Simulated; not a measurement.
# V_K (site 2) in K3YF6 (P2_1/c): charge-transition levels and formation energies

Charge states of V_K (site 2) in K3YF6 (P2_1/c), set against the band edges. Model: a cell of 60 host atoms with 1 K taken out.

Program: an electronic-structure code. Level of theory: place-levels on PBEsol runs: charge-transition levels and formation energies with image-charge correction and potential alignment at the atomic sites. Results are calculated unless marked as measured.

### 1. The starting structure

The cell holds 59 atoms: 17 K, 6 Y and 36 F. Its edges and angles: a = 14.166 Å, b = 9.071 Å, c = 10.839 Å, α = 67.1°, β = 120.0°, γ = 106.3°. It derives from K3YF6 (space group P2_1/c). Nearest the centre at fractional (0.425, 0.128, 0.742): F34 at 2.62 Å, F54 at 2.64 Å, F37 at 2.64 Å, F31 at 2.67 Å, F40 at 2.83 Å, F58 at 3.01 Å, F49 at 3.11 Å, F43 at 3.47 Å.

As a file:

```xyz
59
Lattice="12.5641 6.5432 -0.0336 -6.2821 6.5432 0.0168 -6.0781 0.0000 8.9747" Properties=species:S:1:pos:R:3 pbc="T T T"
K    -9.1487    6.8906    6.8140
K    -2.8666    6.8906    6.7972
K     3.4154    6.8906    6.7804
K    -6.2504    3.6190    6.6648
K     0.0316   10.1622    6.6480
K    -3.2114    6.1959    2.1775
K     3.0706    6.1959    2.1607
K     9.3527    6.1959    2.1439
K     0.1724    2.9243    2.3099
K     0.1724    9.4675    2.3099
K     6.4544    9.4675    2.2931
K    -6.1801    6.5432    4.4957
K     0.1020    6.5432    4.4789
K     6.3841    6.5432    4.4621
K    -3.1410    3.2716    0.0084
K     3.1410    3.2716   -0.0084
K     3.1410    9.8149   -0.0084
Y    -3.0390    3.2716    4.4873
Y     3.2430    3.2716    4.4705
Y     3.2430    9.8149    4.4705
Y     0.0000    0.0000    0.0000
Y     0.0000    6.5432    0.0000
Y     6.2821    6.5432   -0.0168
F    -0.7092    0.4224    2.0048
F    -0.7092    6.9657    2.0048
F     5.5728    6.9657    1.9880
F    -2.3298    3.6941    2.4825
F     3.9522    3.6941    2.4658
F     3.9522   10.2373    2.4658
F    -5.3688    6.1208    6.9699
F     0.9132    6.1208    6.9531
F     0.9132   12.6641    6.9531
F    -3.7482    2.8492    6.4921
F    -3.7482    9.3924    6.4921
F     2.5338    9.3924    6.4753
F    -7.1741    1.7454    8.2812
F    -7.1741    8.2887    8.2812
F    -0.8920    8.2887    8.2644
F    -8.2251    5.0171    5.1976
F    -1.9430    5.0171    5.1808
F     4.3390    5.0171    5.1640
F     1.0960    4.7978    0.6935
F     7.3781    4.7978    0.6767
F     7.3781   11.3411    0.6767
F    -4.1350    8.0694    3.7938
F     2.1470    8.0694    3.7771
F     8.4291    8.0694    3.7603
F    -4.7985    4.4427    4.0430
F     1.4836    4.4427    4.0262
F     1.4836   10.9860    4.0262
F     1.7594    1.1711    0.4443
F     1.7594    7.7143    0.4443
F     8.0415    7.7143    0.4275
F    -1.2796    2.1005    4.9317
F    -1.2796    8.6438    4.9317
F     5.0025    8.6438    4.9149
F    -7.8375    5.3722    8.5303
F    -1.5554    5.3722    8.5135
F    -1.5554   11.9154    8.5135
```

The host's dielectric constants go in as inputs: (2.04, 2.03, 2.02) for the electrons alone, principal values (6.99, 8.32, 23.13) with the ions, computed on the host (DFPT, PBEsol).

The cell's shortest repeat is 9.1 Å.

### 2. The runs of each charge state

Levels follow from differences of total energies between charge states, each relaxed by itself.

Each atom starts 0.05 Å or so off its site in a random direction. Forces are taken at one point at (¼, ¼, ¼). The cell holds 1 electron more than the neutral one, with a uniform background that keeps it neutral on the whole.

The sampling was tested on the host first: at the k-points planned (1x1x1 shifted 0.25 0.25 0.25) its energy lies 0.000 eV an atom from the dense-mesh value, under the bound of 0.02 eV set for this test; that bounds the host's error, not the defect's.

One of the inputs; charge, spin and start change from state to state.

qm1.relax/input.yaml

```yaml
crystal:
  lattice:
    - [12.56411558, 6.54324948, -0.03358046]
    - [-6.28205779, 6.54324948, 0.01679023]
    - [-6.07805911, 0.0, 8.9746594]
  atoms:
    - { symbol: K, position: [0.11001549, 0.94307041, 0.75789409] }
    - { symbol: K, position: [0.44334882, 0.60973708, 0.75789409] }
    - { symbol: K, position: [0.77668215, 0.27640374, 0.75789409] }
    - { symbol: K, position: [0.09204178, 0.46104412, 0.74210591] }
    - { symbol: K, position: [0.42537511, 0.12771078, 0.74210591] }
    - { symbol: K, position: [0.75870844, 0.79437745, 0.74210591] }
    - { symbol: K, position: [0.22331785, 0.72359626, 0.24210591] }
    - { symbol: K, position: [0.55665118, 0.39026292, 0.24210591] }
    - { symbol: K, position: [0.88998451, 0.05692959, 0.24210591] }
    - { symbol: K, position: [0.24129156, 0.20562255, 0.25789409] }
    - { symbol: K, position: [0.57462489, 0.87228922, 0.25789409] }
    - { symbol: K, position: [0.90795822, 0.53895588, 0.25789409] }
    - { symbol: K, position: [0.16666667, 0.83333333, 0.5] }
    - { symbol: K, position: [0.5, 0.5, 0.5] }
    - { symbol: K, position: [0.83333333, 0.16666667, 0.5] }
    - { symbol: K, position: [0.0, 0.5, 0.0] }
    - { symbol: K, position: [0.33333333, 0.16666667, 0.0] }
    - { symbol: K, position: [0.66666667, 0.83333333, 0.0] }
    - { symbol: "Y", position: [0.16666667, 0.33333333, 0.5] }
    - { symbol: "Y", position: [0.5, 0.0, 0.5] }
    - { symbol: "Y", position: [0.83333333, 0.66666667, 0.5] }
    - { symbol: "Y", position: [0.0, 0.0, 0.0] }
    - { symbol: "Y", position: [0.33333333, 0.66666667, 0.0] }
    - { symbol: "Y", position: [0.66666667, 0.33333333, 0.0] }
    - { symbol: F, position: [0.05599395, 0.00856767, 0.22357624] }
    - { symbol: F, position: [0.38932728, 0.67523434, 0.22357624] }
    - { symbol: F, position: [0.72266062, 0.341901, 0.22357624] }
    - { symbol: F, position: [0.1537138, 0.41084782, 0.27642376] }
    - { symbol: F, position: [0.48704713, 0.07751449, 0.27642376] }
    - { symbol: F, position: [0.82038046, 0.74418116, 0.27642376] }
    - { symbol: F, position: [0.27733938, 0.658099, 0.77642376] }
    - { symbol: F, position: [0.61067272, 0.32476566, 0.77642376] }
    - { symbol: F, position: [0.94400605, 0.99143233, 0.77642376] }
    - { symbol: F, position: [0.17961954, 0.25581884, 0.72357624] }
    - { symbol: F, position: [0.51295287, 0.92248551, 0.72357624] }
    - { symbol: F, position: [0.8462862, 0.58915218, 0.72357624] }
    - { symbol: F, position: [0.00569219, 0.26106281, 0.92226155] }
    - { symbol: F, position: [0.33902552, 0.92772948, 0.92226155] }
    - { symbol: F, position: [0.67235886, 0.59439615, 0.92226155] }
    - { symbol: F, position: [0.00547781, 0.76127719, 0.57773845] }
    - { symbol: F, position: [0.33881114, 0.42794386, 0.57773845] }
    - { symbol: F, position: [0.67214448, 0.09461053, 0.57773845] }
    - { symbol: F, position: [0.32764114, 0.40560385, 0.07773845] }
    - { symbol: F, position: [0.66097447, 0.07227052, 0.07773845] }
    - { symbol: F, position: [0.99430781, 0.73893719, 0.07773845] }
    - { symbol: F, position: [0.32785552, 0.90538947, 0.42226155] }
    - { symbol: F, position: [0.66118886, 0.57205614, 0.42226155] }
    - { symbol: F, position: [0.99452219, 0.23872281, 0.42226155] }
    - { symbol: F, position: [0.11680305, 0.56217338, 0.44987684] }
    - { symbol: F, position: [0.45013638, 0.22884005, 0.44987684] }
    - { symbol: F, position: [0.78346972, 0.89550672, 0.44987684] }
    - { symbol: F, position: [0.16918124, 0.00979519, 0.05012316] }
    - { symbol: F, position: [0.50251457, 0.67646186, 0.05012316] }
    - { symbol: F, position: [0.83584791, 0.34312853, 0.05012316] }
    - { symbol: F, position: [0.21653028, 0.10449328, 0.55012316] }
    - { symbol: F, position: [0.54986362, 0.77115995, 0.55012316] }
    - { symbol: F, position: [0.88319695, 0.43782662, 0.55012316] }
    - { symbol: F, position: [0.16415209, 0.65687147, 0.94987684] }
    - { symbol: F, position: [0.49748543, 0.32353814, 0.94987684] }
    - { symbol: F, position: [0.83081876, 0.99020481, 0.94987684] }
  supercell: [1, 1, 1]
  defects: [{ vacancy: 4 }]
total_charge: -1
basis:
  ecutwfc: 420
  xc_grid: 2
hamiltonian:
  xc: pbesol
kpoints:
  mp_grid: { grid: [1, 1, 1], shift: [0.25, 0.25, 0.25] }
scf:
  occupations: { method: fixed }
  max_iter: 80
output:
  forces: true
  charged_corrections:
    epsilon: [2.04, 2.03, 2.02]
    static_epsilon: [[8.87, 0.0, -5.17], [0.0, 8.32, 0.0], [-5.17, 0.0, 21.25]]
relax:
  f_tol: 0.02
  max_steps: 80
  random_displacement: { amplitude: 0.05, seed: 9682 }
checkpoint:
  write: "../qm1.relax.run"
  compress: false
  write_wavefunctions: true
  write_every: 100000
```

Launch:

```bash
$ dft run input.yaml --threads 4 --pin off --max-ram 7536MiB --backend cpu --events-out ev --progress --plain --runs-dir out
```

The relaxed structure is kept and the sampling changed to a 2×2×2 shifted mesh.

The run of this state that the levels use, under PBEsol:

qm1.point/input.yaml

```yaml
crystal:
  checkpoint: "../qm1.relax.run"
  host: checkpoint
total_charge: -1
basis:
  ecutwfc: 420
  xc_grid: 2
hamiltonian:
  xc: pbesol
kpoints:
  mp_grid: { grid: [2, 2, 2], shift: [0.5, 0.5, 0.5] }
scf:
  occupations: { method: fermi_dirac, width: 0.01 }
  max_iter: 80
output:
  forces: true
  eigenvalues: true
  charged_corrections:
    epsilon: [2.04, 2.03, 2.02]
    static_epsilon: [[8.87, 0.0, -5.17], [0.0, 8.32, 0.0], [-5.17, 0.0, 21.25]]
    defect_position: [0.425375, 0.127711, 0.742106]
  eigenstates: { localisation: true }
  populations: true
  band_densities: [{ bands: [v1, v1] }, { bands: [c1, c1] }]
  write_density: true
  write_potential: true
  volumetric_format: npy
  elf: true
checkpoint:
  read: "../qm1.relax.run"
  write: "../qm1.point.run"
  compress: false
  write_wavefunctions: false
  write_every: 100000
```

Relaxations under PBEsol at one point at (¼, ¼, ¼); times on 4 threads of Intel Xeon 6975P-C (Granite Rapids), shared host:

```
charge  moment (μB)  occupations        outcome  steps  largest displacement against the far atoms (Å)     time
    −1            0        fixed      converged      6                                            0.48     41 s
     0            1        fixed  not converged      -                                               -     68 s
     0            1  fermi-dirac      converged      5                                            0.48  2.9 min
    +1            0        fixed  not converged      -                                               -     34 s
    +1            0  fermi-dirac      converged      6                                            0.52    2 min
    +1            2        fixed      converged     10                                            0.56  8.3 min
```

Single points under PBEsol at a 2×2×2 shifted mesh; times on 4 threads of Intel Xeon 6975P-C (Granite Rapids), shared host:

| charge | moment (μB) | occupations | outcome | time |
| --- | --- | --- | --- | --- |
| −1 | 0 | fermi-dirac | converged | 37 s |
| 0 | 1 | fermi-dirac | converged | 3.1 min |
| +1 | 0 | fermi-dirac | converged | 60 s |
| +1 | 2 | fermi-dirac | converged | 3.3 min |

Distances (Å) from the ideal centre to the nearest atoms after relaxation with PBEsol:

```
charge  moment (μB)      1.      2.      3.      4.      5.      6.
    −1            0  F 2.86  F 2.86  F 2.94  F 3.04  F 3.30  F 3.33
     0            1  F 2.86  F 2.89  F 2.90  F 3.03  F 3.30  F 3.33
    +1            0  F 2.86  F 2.90  F 2.92  F 3.11  F 3.33  F 3.35
    +1            2  F 2.87  F 2.88  F 2.92  F 3.16  F 3.34  F 3.35
```

### 3. Levels against the band edges, PBEsol

A charged cell interacts with its images and the background, and its potential has another zero than the host's. place-levels removes the first by a point-charge model, screened by the static dielectric constant since the ions have relaxed around the charge, and the second by comparing potentials at atoms far from the defect.

The host is a run of the defect-free crystal in the same cutoffs, grids and k-points, so that basis and sampling errors cancel in part in the differences. Its band edges come from a run of the primitive cell that searches the zone for them. Chemical potentials are energies per atom of K (bcc), run with the same functional and cutoff.

levels.point.yaml

```yaml
host:
  run: host.point.run
  levels_from: { run: edges.point.run }
states: [qm1.point.run, q0_M1.point.run, qp1.point.run, qp1_M2.point.run]
geometry_from:
  qm1.point.run: qm1.relax.run
  q0_M1.point.run: q0_M1.relax_smeared.run
  qp1.point.run: qp1.relax_smeared.run
  qp1_M2.point.run: qp1_M2.relax.run
  host.point.run: host.relax.run
chemical_potentials:
  K:
    energy: -1516.029766
    dataset: <sha256 of the dataset>
epsilon: [2.04, 2.03, 2.02]
static_epsilon:
  - [8.87, 0.0, -5.17]
  - [0.0, 8.32, 0.0]
  - [-5.17, 0.0, 21.25]
vertical:
  - { from: qm1.point.run, to: qm1.point_neutral.run }
  - { from: qp1.point.run, to: qp1.point_neutral.run }
  - { from: qp1_M2.point.run, to: qp1_M2.point_neutral.run }
```

Launch:

```bash
$ dft place-levels levels.point.yaml -- --threads 4 --pin off --max-ram 7536MiB
```

Numbers of over 12 decimals in the logs are rounded to 6 here.

The log of the run:

```text
[... repeated set-up lines and file paths are left out, and long positions are rounded to six places ...]
(+1/0) 0.000 eV above the valence edge (-0.070 eV without the band-filling correction), 6.622 eV under the conduction edge
(0/-1) 0.104 eV above the valence edge, 6.518 eV under the conduction edge
formation energy of charge +1: +6.466 eV with the Fermi level at the valence edge
formation energy of charge 0: +6.466 eV with the Fermi level at the valence edge
formation energy of charge -1: +6.569 eV with the Fermi level at the valence edge
vertical -1 to 0: no energy, since no alignment is typed
  the change from vertical[0].from (qm1.point.run) to vertical[0].to (qm1.point_neutral.run): by its potential at epsilon [2.04, 2.03, 2.02] it is spread over the cell along a vector, with an rms radius of about 7.2 Å (4.5 4.0 3.9 Å across the planes of the [...]
vertical +1 to 0: no energy, since no alignment is typed
  the change from vertical[1].from (qp1.point.run) to vertical[1].to (qp1.point_neutral.run): by its potential at epsilon [2.04, 2.03, 2.02] it stands at 0.920 0.470 0.196, with an rms radius of about 7.2 Å (5.0 3.5 3.7 Å across the planes of the cell's [...]
vertical +1 to 0: no energy, since no alignment is typed
  the change from vertical[2].from (qp1_M2.point.run) to vertical[2].to (qp1_M2.point_neutral.run): by its potential at epsilon [2.04, 2.03, 2.02] it stands at 0.869 0.640 0.291, with an rms radius of about 7.4 Å (5.3 3.6 3.8 Å across the planes of the cell's [...]
  edges by pbesol of host.levels_from (edges.point.run), its mesh sampled to repeats of 26.17 Å (the valence edge +0.012 eV and the conduction edge -0.244 eV from those of the host's own run), gap 6.622 eV; the host is sampled to repeats of 22.19 Å
  the defect's cells are sampled to repeats of 22.19 Å, like sampling
  charge +1: -77452.6010 eV with its correction of -0.294 eV, at epsilon [[8.87, 0, -5.17], [0, 8.32, 0], [-5.17, 0, 21.25]], aligned at sites: -0.4556 eV, mean over 36 atomic sites at or beyond 4.54 Å from the defect at [0.4254, 0.1277, 0.7421], with [...]
  states[3] (qp1_M2.point.run): levels filled in part (TS 0.031 eV): its energy is of no whole electron's
  charge 0: +0.000 eV for its dipole among its images, +0.000 omitted
  states[1] (q0_M1.point.run): levels filled in part (TS 0.021 eV): its energy is of no whole electron's
  charge -1: -77450.6989 eV with its correction of +0.363 eV, at epsilon [[8.87, 0, -5.17], [0, 8.32, 0], [-5.17, 0, 21.25]], aligned at sites: -0.2009 eV, mean over 36 atomic sites at or beyond 4.54 Å from the defect at [0.4254, 0.1277, 0.7421], with [...]
  charge +1: states[2] (qp1.point.run) stands 0.052 eV higher, with a moment of 0.00 μB against 2.00
  states[2] (qp1.point.run): levels filled in part (TS 0.048 eV): its energy is of no whole electron's
  of states[3] (qp1_M2.point.run): it parts from the run at its places by a charge that spreads by about 3.6 Å along one vector (1.4 Å or more is wide), by its potential at epsilon [2.04, 2.03, 2.02], taken for that of held ions (one typed too small widens [...]
  of states[1] (q0_M1.point.run): its displacements don't fall off away from the defect: farther atoms stand 0.054 Å off the host's places. [...]
  of states[0] (qm1.point.run): it parts from the run at its places by a charge that spreads by about 4 Å along one vector (1.4 Å or more is wide), by its potential at epsilon [2.04, 2.03, 2.02], taken for that of held ions (one typed too small widens it), [...]
  of states[2] (qp1.point.run): it parts from the run at its places by a charge that spreads by about 3.5 Å along one vector (1.4 Å or more is wide), by its potential at epsilon [2.04, 2.03, 2.02], taken for that of held ions (one typed too small widens it), [...]
  of vertical[0].from (qm1.point.run): it parts from the run at its places by a charge that spreads by about 4 Å along one vector (1.4 Å or more is wide), by its potential at epsilon [2.04, 2.03, 2.02], taken for that of held ions (one typed too small widens [...]
  vertical[0].to (qm1.point_neutral.run): levels filled in part (TS 0.022 eV): its energy is of no whole electron's
  vertical[1].from (qp1.point.run): levels filled in part (TS 0.048 eV): its energy is of no whole electron's
  of vertical[1].from (qp1.point.run): its displacements don't fall off away from the defect: farther atoms stand 0.068 Å off the host's places. [...]
  vertical[1].to (qp1.point_neutral.run): levels filled in part (TS 0.021 eV): its energy is of no whole electron's
  of vertical[1].to (qp1.point_neutral.run): its displacements don't fall off away from the defect: farther atoms stand 0.068 Å off the host's places. [...]
  vertical[2].from (qp1_M2.point.run): levels filled in part (TS 0.031 eV): its energy is of no whole electron's
  of vertical[2].from (qp1_M2.point.run): its displacements don't fall off away from the defect: farther atoms stand 0.076 Å off the host's places. [...]
  vertical[2].to (qp1_M2.point_neutral.run): levels filled in part (TS 0.021 eV): its energy is of no whole electron's
  of vertical[2].to (qp1_M2.point_neutral.run): its displacements don't fall off away from the defect: farther atoms stand 0.076 Å off the host's places. [...]
```

The job ended after 0.33 s (4 threads of Intel Xeon 6975P-C (Granite Rapids), shared host).

Under PBEsol the gap is 6.62 eV, (+1/0) 0.00 (with band filling), (0/−1) 0.10 eV.

(Part 1 of 2 ends here.)

[Logs are printed without paths, hosts, clocks, repeated set-up lines and the standing remarks that a program may print on its own settings, such as how far it seeks lower states.]

[Hosts, paths, dates, database ids (printed as entryN), source tags and the programs' standing remarks are cut or masked in the printed files.]

[Where a table of states has a column of steps, it counts the stored structures, which are thinned; the runs took as many ionic steps or more.]

[A defect's name tells the site on which it was built; relaxed atoms can leave that site.]

[For some hosts the program warned that the k-mesh of the response run may be too coarse for force constants and the static dielectric constant; such warnings are not shown here.]
